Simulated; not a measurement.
# Tl_Ca (+1) in a 54-atom cell of CaO (Fm-3m), part 2 of 2

How does the lattice of CaO (Fm-3m) respond to Tl_Ca at charge +1, and which states lie at the filling edge? The model is a cell of 54 host atoms with 1 Ca taken out and 1 Tl put in.

Plane-wave PAW DFT, r2SCAN; relaxation and single points of a defect supercell at fixed charge in a uniform background.

So far: Set-up; Geometry, r2SCAN.

## 3. Single point on the relaxed structure

Level of this step: plane-wave PAW DFT, r2SCAN; single point of a charged defect supercell on the structure relaxed with r2SCAN; PAW set soft_1.

The relaxed structure is kept and the sampling changed to a 2×2×2 shifted mesh. This run also reports how far each state near the gap is spread.

The sampling is now a 2×2×2 shifted mesh.

qp1.point/input.yaml reads:

```yaml
crystal:
  checkpoint: "../qp1.relax.run"
  host: checkpoint
total_charge: 1
basis:
  ecutwfc: 500
  xc_grid: 2
hamiltonian:
  xc: r2scan
  pseudopotentials: { kind: paw, paw: { folder: soft_1 } }
kpoints:
  mp_grid: { grid: [2, 2, 2], shift: [0.5, 0.5, 0.5] }
scf:
  occupations: { method: fermi_dirac, width: 0.01 }
  max_iter: 100
output:
  forces: true
  eigenvalues: true
  charged_corrections:
    epsilon: 3.85
    static_epsilon: 16.67
    defect_position: [0.666667, 0.666667, 0.333333]
  eigenstates: { localisation: true }
  populations: true
  band_densities: [{ bands: [v1, v1] }, { bands: [c1, c1] }]
  write_density: true
  write_potential: true
  volumetric_format: npy
  elf: true
checkpoint:
  read: "../qp1.relax.run"
  write: "../qp1.point.run"
  compress: false
  write_wavefunctions: false
  write_every: 100000
```

The run is started by

```
> dft run input.yaml --threads 4 --pin off --max-ram 15073MiB --backend cpu --events-out ev --progress --plain --runs-dir out
```

Numbers of over 12 decimals in the logs are rounded to 6 here.

Output:

```text
[...]
crystal.checkpoint: the structure is that of <dir>, a `relax` run, at its step 5: its result, under r2scan at a charge of 1 e; 54 atoms read, 0 with a starting moment; crystal.structure_sha256 for this input is
[...]
Crystal: 54 atoms, lattice volume = 744.345 Å³
Basis set: ecut = 500 eV, 18883 PW (Γ), exchange–correlation on 150×150×150 points (8 copies of the dense FFT grid, shifted against one another)
Bands: 271, of which v1, the nominal top of the filled ones, is band 217 counted from 1 (216 counted from 0)
Symmetry: 1 space group operations
[...]
k-points: 4 of 8 (time reversal used)
[...]
Stability of the state it starts from, as read at its close in the unpolarized treatment: not read negative (Ritz values of 1 − χ₀K, real part plus size of imaginary part, from 0.98 to 1.5, by its mixing steps under no symmetry)
[...]
SCF iter   6: F=-74283.345206 eV  HF=-74283.345206 eV  |F-HF|=1.98e-9  |Δ(HF+E_count)|=   1.51e-7  Δρ=1.44e-6  dr2=1.10e-8  dr2_τ=1.92e-9  ethr=2.30e-11  ⟨swp⟩=20.5  Hψ=9270  notcnv=0
SCF 1 converged in 6 iterations: F = -74283.345206 eV  dr2 = 1.10e-8
[...]
SCF converged after 6 iterations
Free energy (F): -74283.345206 eV
[...]
Internal energy: -74283.345206 eV  (E = F + TS)
E sigma→0 (E₀):  -74283.345206 eV
Fermi energy:    8.936046 eV
[...]
--- Forces (eV/Å), atoms counted from 1 ---
  atom   1  Ca     0.01422963     0.01179516     0.00852684
  atom   2  O      0.00008450    -0.00085260     0.00045450
  [... 6 atoms left out ...]
  atom   9  Ca     0.00579756    -0.00565321    -0.00024690
  [... 3 atoms left out ...]
  atom  13  Ca     0.00431749    -0.00022365    -0.00352244
  [... 14 atoms left out ...]
  atom  28  O      0.01806100     0.01168443    -0.00949207
  [... 3 atoms left out ...]
  atom  32  O      0.00798391    -0.00951714     0.01256248
  [... 1 atom left out ...]
  atom  34  O      0.00985813    -0.00870534    -0.01792529
  [... 9 atoms left out ...]
  atom  44  O     -0.00980628     0.00734686     0.01832247
  [... 1 atom left out ...]
  atom  46  O     -0.00804062     0.00895790    -0.01236965
  atom  47  Ca     0.00098724    -0.00556380     0.00554375
  [... 2 atoms left out ...]
  atom  50  O     -0.01806323    -0.01302206     0.00923535
  atom  51  Tl     0.00067853    -0.00011951    -0.00032212
  [... 3 atoms left out ...]
  max |Σ_I F_I| component: 2.32e-2 eV/Å
--- Charged-cell corrections in eV (Makov–Payne, q = +1.000 e, ε = 3.850 of the electrons, 16.670 with the ions) ---
[...]
E_corr1          = +0.595995  (monopole, q²α_M/2εL)
  F Makov-Payne    = n/a  (the rows are of the electrons' constant alone; dft place-levels tells what screens the charge)
[...]
--- Band table (eV) ---
[...]
[... further k-points left out ...]
--- Löwdin populations: 54 sites ---
  site symbol       q [e]
     0     Ca      8.3301
     1      O      7.3625
  [... 6 atoms left out ...]
     8     Ca      8.3205
  [... 3 atoms left out ...]
    12     Ca      8.3205
  [... 14 atoms left out ...]
    27      O      7.1797
  [... 3 atoms left out ...]
    31      O      7.1796
  [... 1 atom left out ...]
    33      O      7.1797
  [... 9 atoms left out ...]
    43      O      7.1796
  [... 1 atom left out ...]
    45      O      7.1796
    46     Ca      8.3205
  [... 2 atoms left out ...]
    49      O      7.1797
    50     Tl     12.3482
  [... 3 atoms left out ...]
  spilling = 0.017183 (of n_electrons = 434.000000)
--- Band densities, each state counted as filled ---
  window                                       electrons  max residual (eV)  cut levels
  bands: [v1, v1]                               2.000000             2.8e-9           1
  bands: [c1, c1]                               2.000000             5.1e-5           0
```

Run time: 1.8 min. Hardware: 4 threads of Arm Neoverse V1, shared host; peak memory 4.8 GiB; 6.6 min of CPU time.

Under r2SCAN at a 2×2×2 shifted mesh the largest force component on this structure is 0.02 eV/Å.

From eigenstates.tsv, first k-point; energies on the run's zero. The participation number counts the atoms that a state is spread over, of 54; bands count from 0.

```tsv
spin	band	energy (eV)	occupation	participation	largest share on	share
both	211	7.217	2.00	18.9	O8	0.08
both	212	7.220	2.00	20.5	O26	0.09
both	213	7.220	2.00	20.4	O26	0.09
both	214	7.336	2.00	23.9	O30	0.06
both	215	7.484	2.00	25.2	O52	0.05
both	216	7.484	2.00	25.2	O26	0.05
both	217	10.382	0.00	6.7	Tl51	0.32
both	218	12.361	0.00	44.6	Ca11	0.03
both	219	12.361	0.00	44.6	Ca1	0.03
both	220	12.367	0.00	44.7	Ca5	0.03
both	221	12.812	0.00	42.9	Ca11	0.04
```

Under r2SCAN at the first k-point of a 2×2×2 shifted mesh, the highest filled state is spread over 25 of 54 atoms, and the lowest empty one, 2.90 eV above it, is spread over 7 of 54 atoms.

Löwdin populations of the atoms near the centre, and their excess over far atoms of the same element, which can also hold differences between inequivalent host sites (the log counts sites from 0):

```tsv
atom	distance from the centre (Å)	electrons	excess
Tl51	0.00	12.348	-
O46	2.36	7.180	-0.183
O44	2.36	7.180	-0.183
O50	2.36	7.180	-0.183
O28	2.36	7.180	-0.183
O34	2.36	7.180	-0.183
O32	2.36	7.180	-0.183
Ca9	3.41	8.320	-0.013
```

Smooth density of the highest filled band in the ac plane at fractional y = 0.667, through the centre, with atoms of Ca and Tl within 0.45 Å of it.

Ten steps, logarithmic in the rise over the least value, from '_' (0.01 × 1e-3 Å⁻³) to '@' (1.59 × 1e-3 Å⁻³), each cell a mean:
```
%%%%%%********++**%%@@@@##++****++++**%%@@%%**##%%%%##**##
%%%%****##%%%%##++**%%%%**++######**++**%%%%**##%%@@@@##++
++**++--++##%%%%##++****++--++##%%##**==****==++##@@@@%%**
++####**--==##%%##++**%%%%**==++####**++++****==++##%%%%##
++##%%%%##====****++**%%@@%%##====****++++######++==**##**
++**%%%%%%##====####++##@@@@%%##==####++++##%%%%##====####
##++**######**##%%%%##**%%%%%%##**%%@@%%++++**##**++##@@@@
@@%%**++++++++##%%%%%%******##****##@@%%##**++++++++**%%@@
@@@@%%**######****######++==========**##%%%%****####****##
%%%%##**##%%@@%%##****++----==++++====++##****##%%@@%%##**
++**++--**%%@@@@%%**++==--::==++**++======----**%%@@@@%%##
++******==**%%@@%%##++====--::--++++========----**%%@@%%##
++**####**==++####**++==++++==....--::::--++==----++####**
++**##%%##**++**##**====++**++::__--++==::==++++==--==**##
##++****##****%%@@%%**--==++++----**##%%**----======++##%%
%%##++==++++++**%%%%##**======::::##%%@@%%**::::====++##%%
@@@@%%**++**++++++##%%%%++======::==##%%%%##++::========**
##%%##****######++**%%##++--==++==----**##++::::==++++--==
**##**==++##%%%%**++****++==--==++==--..--::__..==++**====
**%%%%##====**##**++**%%%%##++--======----==--::::==++====
**%%@@@@##++==++**++**%%@@@@##++--========++++++--::--====
**##@@@@@@##++++##****%%@@@@%%##++==++++==++++++++--::==++
##**##%%%%##**##@@@@##**##%%%%##**##%%##++--==========**##
%%%%**++******##@@@@@@##********++##%%%%##**++++++++++**%%
```
Columns run along a (10.2 Å), rows up along c (10.2 Å). Atoms in or near the plane, at fractional coordinates: Ca at (0.00, 0.00), Ca at (0.00, 0.33), Ca at (0.00, 0.67), Ca at (0.33, 0.00), Ca at (0.33, 0.33), Ca at (0.33, 0.67), Ca at (0.67, 0.00), Tl at (0.67, 0.33), Ca at (0.67, 0.67).

Smooth density of the lowest empty band in the ac plane at fractional y = 0.667, through the centre, with atoms of Ca and Tl within 0.45 Å of it.

Ten even steps from '_' (-0.14 Å⁻³) to '@' (0.10 Å⁻³), each cell a mean:
```
++++++++++++++++++++++++++++++++++++++++++++++++++++++++++
++++++++++++++++++++++++++++++++++++++++++++++++++++++++++
++++++++++++++++++++++++++++++++++++++++++++++++++++++++++
++++++++++++++++++++++++++++++++++++++++++++++++++++++++++
++++++++++++++++++++++++++++++++++++++++++++++++++++++++++
++++++++++++++++++++++++++++++++++++++++++++++++++++++++++
++++++++++++++++++++++++++++++++++++++++++++++++++++++++++
++++++++++++++++++++++++++++++++++++++++++++++++++++++++++
++++++++++++++++++++++++++++++++++++++++++++++++++++++++++
++++++++++++++++++++++++++++++++++++++++++++++++++++++++++
++++++++++++++++++++++++++++++++++++++++++++++++++++++++++
++++++++++++++++++++++++++++************++++++++++++++++++
++++++++++++++++++++++++++++****##%%####****++++++++++++++
++++++++++++++++++++++++++++**##@@@@@@@@%%****++++++++++++
++++++++++++++++++++++++++++**##@@@@**##@@@@##**++++++++++
++++++++++++++++++++++++++++**##@@@@--__==@@%%****++++++++
++++++++++++++++++++++++++++++**##@@%%----%%@@##**++++++++
++++++++++++++++++++++++++++++++**##@@@@%%@@@@%%**++++++++
++++++++++++++++++++++++++++++++++**##%%@@@@%%##**++++++++
++++++++++++++++++++++++++++++++++++******##******++++++++
++++++++++++++++++++++++++++++++++++++++++******++++++++++
++++++++++++++++++++++++++++++++++++++++++++++++++++++++++
++++++++++++++++++++++++++++++++++++++++++++++++++++++++++
++++++++++++++++++++++++++++++++++++++++++++++++++++++++++
```
Columns run along a (10.2 Å), rows up along c (10.2 Å). Atoms in or near the plane, at fractional coordinates: Ca at (0.00, 0.00), Ca at (0.00, 0.33), Ca at (0.00, 0.67), Ca at (0.33, 0.00), Ca at (0.33, 0.33), Ca at (0.33, 0.67), Ca at (0.67, 0.00), Tl at (0.67, 0.33), Ca at (0.67, 0.67).

ELF in the ac plane at fractional y = 0.667, through the centre, with atoms of Ca and Tl within 0.45 Å of it. It is the smooth field of the valence electrons, not physical close to the nuclei.

Values, 13 rows by 16 columns, each cell a mean:
```
0.82 0.70 0.08 0.08 0.41 0.80 0.81 0.22 0.07 0.24 0.74 0.84 0.45 0.06 0.12 0.60
0.21 0.22 0.05 0.15 0.09 0.14 0.25 0.07 0.11 0.13 0.09 0.26 0.14 0.07 0.17 0.07
0.07 0.13 0.10 0.07 0.21 0.11 0.10 0.15 0.04 0.18 0.17 0.06 0.15 0.06 0.11 0.20
0.68 0.19 0.08 0.24 0.81 0.77 0.35 0.10 0.08 0.69 0.81 0.55 0.11 0.06 0.46 0.82
0.82 0.64 0.06 0.09 0.62 0.81 0.79 0.16 0.04 0.39 0.80 0.83 0.40 0.04 0.20 0.76
0.47 0.41 0.06 0.17 0.12 0.37 0.48 0.12 0.10 0.10 0.25 0.49 0.26 0.08 0.16 0.16
0.04 0.10 0.06 0.06 0.08 0.04 0.07 0.08 0.10 0.16 0.12 0.07 0.09 0.05 0.08 0.07
0.46 0.13 0.11 0.20 0.68 0.56 0.16 0.12 0.18 0.29 0.22 0.23 0.15 0.07 0.37 0.70
0.81 0.54 0.05 0.15 0.77 0.80 0.71 0.10 0.12 0.26 0.04 0.11 0.24 0.07 0.31 0.82
0.71 0.62 0.08 0.12 0.23 0.65 0.72 0.18 0.10 0.18 0.24 0.21 0.28 0.13 0.10 0.35
0.06 0.09 0.04 0.10 0.08 0.04 0.09 0.05 0.07 0.09 0.09 0.16 0.16 0.09 0.10 0.05
0.20 0.14 0.13 0.12 0.44 0.31 0.10 0.17 0.06 0.35 0.38 0.11 0.14 0.06 0.22 0.43
0.80 0.35 0.05 0.20 0.81 0.81 0.57 0.07 0.07 0.69 0.82 0.72 0.15 0.04 0.43 0.83
```
Columns run along a (10.2 Å), rows up along c (10.2 Å). Atoms in or near the plane, at fractional coordinates: Ca at (0.00, 0.00), Ca at (0.00, 0.33), Ca at (0.00, 0.67), Ca at (0.33, 0.00), Ca at (0.33, 0.33), Ca at (0.33, 0.67), Ca at (0.67, 0.00), Tl at (0.67, 0.33), Ca at (0.67, 0.67).

From the caveats of place-levels on the r2SCAN run of this state at a 2×2×2 shifted mesh, each cut to its opening words:

- charge +1: its alignment with the host at atomic sites is doubtful: the cell is too small to show whether the defect's potential has decayed: take a larger one

## 4. Summary of results

| Property | Result |
| --- | --- |
| charge | +1 |
| total moment | none, the run has no spin polarisation |
| energy gained in the first finished relaxation of this state as set up | 0.62 eV, from the randomly displaced start |
| largest displacement from the ideal sites | 0.04 Å |
| neighbours of Tl51 | O 2.36, O 2.36, O 2.36, O 2.36, O 2.36, O 2.36 Å |
| correction by place-levels, image charge and alignment (r2SCAN) | 0.30 eV |
| move of Tl51 off its site | 0.00 Å |
| highest filled state at the first k-point | spread over 25 of 54 atoms |
| lowest empty state at the first k-point | 2.90 eV above it, spread over 7 of 54 atoms |

What this shows: At charge +1 the cell relaxes by 0.62 eV from its start (a figure that depends in part on that start) in its first finished relaxation; after the last one (r2SCAN) atoms stand up to 0.04 Å from the ideal sites; at the first k-point the highest filled state is spread over 25 of 54 atoms and the lowest empty one lies 2.90 eV above it. place-levels (r2SCAN) holds charge +1 at 0 μB (lowest) and 2 μB (2.26 eV over the lowest), and puts (+1/0) at 2.08 eV above the valence top, with a gap of 4.20 eV. The energy fell by 0.615 eV from the randomly displaced start; against the sites as typed, O34 ends farthest off, by 0.04 Å, once the mean shift is taken out. Against a neutral run at the same places, place-levels reads the difference in charge as narrow (1.33 Å where it is widest against the cell, wide from 1.44 Å); the carrier so read can be that of either run. What this leaves open: r2SCAN makes the gap too small and tends to spread out bound carriers; spin–orbit coupling, which can matter with heavy atoms, is left out.

[Logs are printed without paths, hosts, clocks, repeated set-up lines and the standing remarks that a program may print on its own settings, such as how far it seeks lower states.]

[Hosts, paths, dates, database ids (printed as entryN), source tags and the programs' standing remarks are cut or masked in the printed files.]

[A defect's name tells the site on which it was built; relaxed atoms can leave that site.]

[For some hosts the program warned that the k-mesh of the response run may be too coarse for force constants and the static dielectric constant; such warnings are not shown here.]
